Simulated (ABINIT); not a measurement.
# HgS (P3_221): G0W0 with and without spin-orbit coupling, part 2 of 2

Wanted: the effect of spin-orbit coupling on the quasiparticle gap of HgS (P3_221).

ABINIT 10.8.3; PBE and many-body steps on it, plane waves. Known limits of the many-body steps: not at the basis limit; screening head approximate; no spin-orbit coupling in some runs; coarse k mesh.

So far. Step 4 (Scalar-relativistic): The gap on the mesh goes from 1.69 eV to 2.78 eV, a correction of +1.08 eV. Step 5 (Empty states on the mesh, 3×3×1 mesh, 276 bands): On this mesh the gap is 1.701 eV.

## Step 7: With spin-orbit coupling

This step: G0W0 on PBE with spin-orbit coupling, plane waves, norm-conserving pseudopotentials.

run.abi reads:

```
acell 3*1.0 Angstrom
rprim 
  4.430708136521 0.000000000020 0.000000000000
  -2.215354068278 3.837105802972 0.000000000000
  0.000000000000 0.000000000000 9.745591000000
ntypat 2
znucl 80 16
natom 6
typat 1 1 1 2 2 2
xred 
  0.241550000000 0.000000000000 0.666666666667
  0.758450000000 0.758450000000 -0.000000000000
  0.000000000000 0.241550000000 0.333333333333
  0.543488000000 0.000000000000 0.166666666667
  0.456512000000 0.456512000000 0.500000000000
  0.000000000000 0.543488000000 0.833333333333
pp_dirpath "pseudos"
pseudos "Hg.upf, S.upf"
ecut 29
nspinor 2
ngkpt 3 3 1
nshiftk 1
shiftk 0 0 0
kptopt 1
chksymbreak 0
istwfk *1
occopt 1
irdwfk 1
optdriver 4
nband 252
gwcalctyp 0
ecutsigx 29
symsigma 0
nkptgw 1
kptgw 
  0.0000000000 0.0000000000 0.0000000000
bdgw 
  75 82
ecuteps 3.5
irdscr 1
ppmodel 1
indata_prefix "in"
outdata_prefix "out"
tmpdata_prefix "tmp"
```

Launch:

```console
$ OMP_NUM_THREADS=1 mpirun -n 4 abinit run.abi > log
```

Numbers of over 12 decimals in the logs are rounded to 6 here.

The program printed:

```text
.Version 10.8.3 of ABINIT. v10.8.2 released Aug 2026.

 Symmetries : space group P3_2 2 1 (#154); Bravais hP (primitive hexag.)
[... echo of the input left out ...]
== DATASET  1 ==================================================================
-   mpi_nproc: 4, omp_nthreads: 1 (-1 if OMP is not activated)

--- !DatasetInfo
iteration_state: {dtset: 1, }
dimensions: {natom: 6, nkpt: 3, mband: 252, nsppol: 1, nspinor: 2, nspden: 1, mpw: 8400, }
cutoff_energies: {ecut:  29.0, pawecutdg:  -1.0, }
electrons: {nelect:   7.80000000E+01, charge:   0.00000000E+00, occopt:   1.00000000E+00, tsmear:   1.00000000E-02, }

 SIGMA: Calculation of the GW corrections

 Based on a program developped by R.W. Godby, V. Olevano, G. Onida, and L. Reining.
 Incorporated in ABINIT by V. Olevano, G.-M. Rignanese, and M. Torrent.
.Using double precision arithmetic ; gwpc =  8

[... cell and pseudopotentials left out ...]
--------------------------------------------------------------------------------

 ==== K-mesh for the wavefunctions ====
 Number of points in the irreducible wedge :     3
[... list of points left out ...]
 Together with  6 symmetry operations and time-reversal symmetry
 yields     9 points in the full Brillouin Zone.

 ==== Q-mesh for screening function ====
 Number of points in the irreducible wedge :     3
[... list of points left out ...]
 Together with  6 symmetry operations and time-reversal symmetry
 yields     9 points in the full Brillouin Zone.

 vcoul_init : cutoff-mode = AUXILIARY_FUNCTION
 q-points for optical limit:   1
     1)      0.000010    0.000020    0.000030
 setmesh: FFT mesh size selected  =    36x   36x   90
          total number of points  =       116640

 Number of electrons calculated from density =   78.0000; Expected =   78.0000
[...]
number of symmetry operations                       6
 number of k-points in BZ                            9
 number of q-points in BZ                            9
 number of frequencies for dSigma/dE                 9
 frequency step for dSigma/dE [eV]                0.25
 number of omega for Sigma on real axis              0
 max omega for Sigma on real axis  [eV]           0.00
 zcut for avoiding poles [eV]                     0.10

 EPSILON^-1 parameters (SCR file):
 dimension of the eps^-1 matrix on file            351
 dimension of the eps^-1 matrix used               351
 number of plane-waves for wavefunctions          8355
 number of bands                                   252
 number of q-points in IBZ                           3
 number of frequencies                               2
 number of real frequencies                          1
 number of imag frequencies                          1

 matrix elements of self-energy operator (all in [eV])

 Perturbative Calculation

--- !SelfEnergy_ee
iteration_state: {dtset: 1, }
kpoint     : [   0.000,    0.000,    0.000, ]
spin       : 1
KS_gap     :    1.701
QP_gap     :    2.780
Delta_QP_KS:    1.079
data: !SigmaeeData |
     Band     E0 <VxcDFT>   SigX SigC(E0)      Z dSigC/dE  Sig(E)    E-E0       E
       75   3.624 -14.214 -17.429   2.928   0.777  -0.287 -14.437  -0.224   3.400
       76   3.624 -14.214 -17.429   2.927   0.777  -0.287 -14.438  -0.224   3.400
       77   3.635 -14.205 -17.431   2.934   0.777  -0.287 -14.432  -0.227   3.408
[...]
81   7.009 -11.450  -7.422  -3.116   0.811  -0.233 -10.710   0.739   7.749
       82   7.009 -11.450  -7.422  -3.116   0.811  -0.233 -10.710   0.740   7.749

== END DATASET(S) ==============================================================
================================================================================

 -outvars: echo values of variables after computation  --------
           etotal      0.0000000000E+00
            nband         252
             nkpt           3
          spgroup         154
 [... the other variables as echoed above ...]

 Calculation completed.
```

The job ended after 44 s (4 MPI ranks of AMD EPYC 9R45, shared host; peak memory 2 GiB; 2.9 min of CPU time).

This step gave:

```
G0W0 gap on the points computed              : 2.78 eV
starting gap on the mesh                     : 1.701 eV
k of the valence top                         : 0, 0, 0
k of the conduction bottom                   : 0, 0, 0
Z at the valence top                         : 0.777
Z at the conduction bottom                   : 0.799
least direct G0W0 gap on the computed points : 2.78 eV
```

Against G0W0 in ABINIT (3×3×1 mesh, 126 bands, screening to 95.2 eV, Godby-Needs plasmon pole), the gap moves by +0.002 eV.

## Step 8: The runs together

Times are wall times on 4 MPI ranks of AMD EPYC 9R45, shared host, good to a factor of about two. A run's time includes the screening step that it read.

```csv
run,mesh,bands,screening cutoff (eV),DFT gap (eV),gap on the mesh (eV),direct (eV),ε∞ used,time
scalar-relativistic,3×3×1,126,95.2,1.694,2.778,2.778,6.79,12 s
with spin-orbit coupling,3×3×1,252,95.2,1.701,2.780,2.780,6.85,1.8 min
```

## Step 9: Outcome

```json
{
 "scalar-relativistic": "2.778 eV",
 "with spin-orbit coupling": "2.780 eV",
 "known limits": "not at the basis limit; screening head approximate; no spin-orbit coupling in some runs; coarse k mesh"
}
```

**Reading.** With spin-orbit coupling: +0.002 eV against scalar-relativistic, +0.007 eV of it in the start. Bands and cutoff are finite, so the gap is not at the basis limit. The miss can reach some tenths of an eV and take either sign; the mesh is an error of its own. In the G0W0 runs levels were corrected at 1 k point alone, so a gap called «on the mesh» is the least over those, and an edge elsewhere would be missed. The 3×3×1 mesh is coarse for this cell, which bears on the long-range parts of exchange and screening. The long-wavelength limit of the screening leaves out the non-local commutator, which shifts ε∞.

[Paths, hosts, dates, memory and timing lines, banners, echoed tables and standing remarks are left out of the program output.]

[Logs are printed without paths, hosts, clocks, repeated set-up lines and the standing remarks that a program may print on its own settings, such as how far it seeks lower states.]

[Runs of the session that timed out or met a known fault of the program may be left out.]

[Hosts, paths, dates, database ids (printed as entryN), source tags and the programs' standing remarks are cut or masked in the printed files.]

[G0W0 gaps are taken among the corrected bands and points alone; a level outside them can change the order at an edge.]

[Where the unnamed code stands beside ABINIT at settings called matched, ABINIT's density can come from a denser mesh and the files from another edition; pairs whose starting gaps differed by over 0.03 eV were left out, so agreement reads better than it is.]
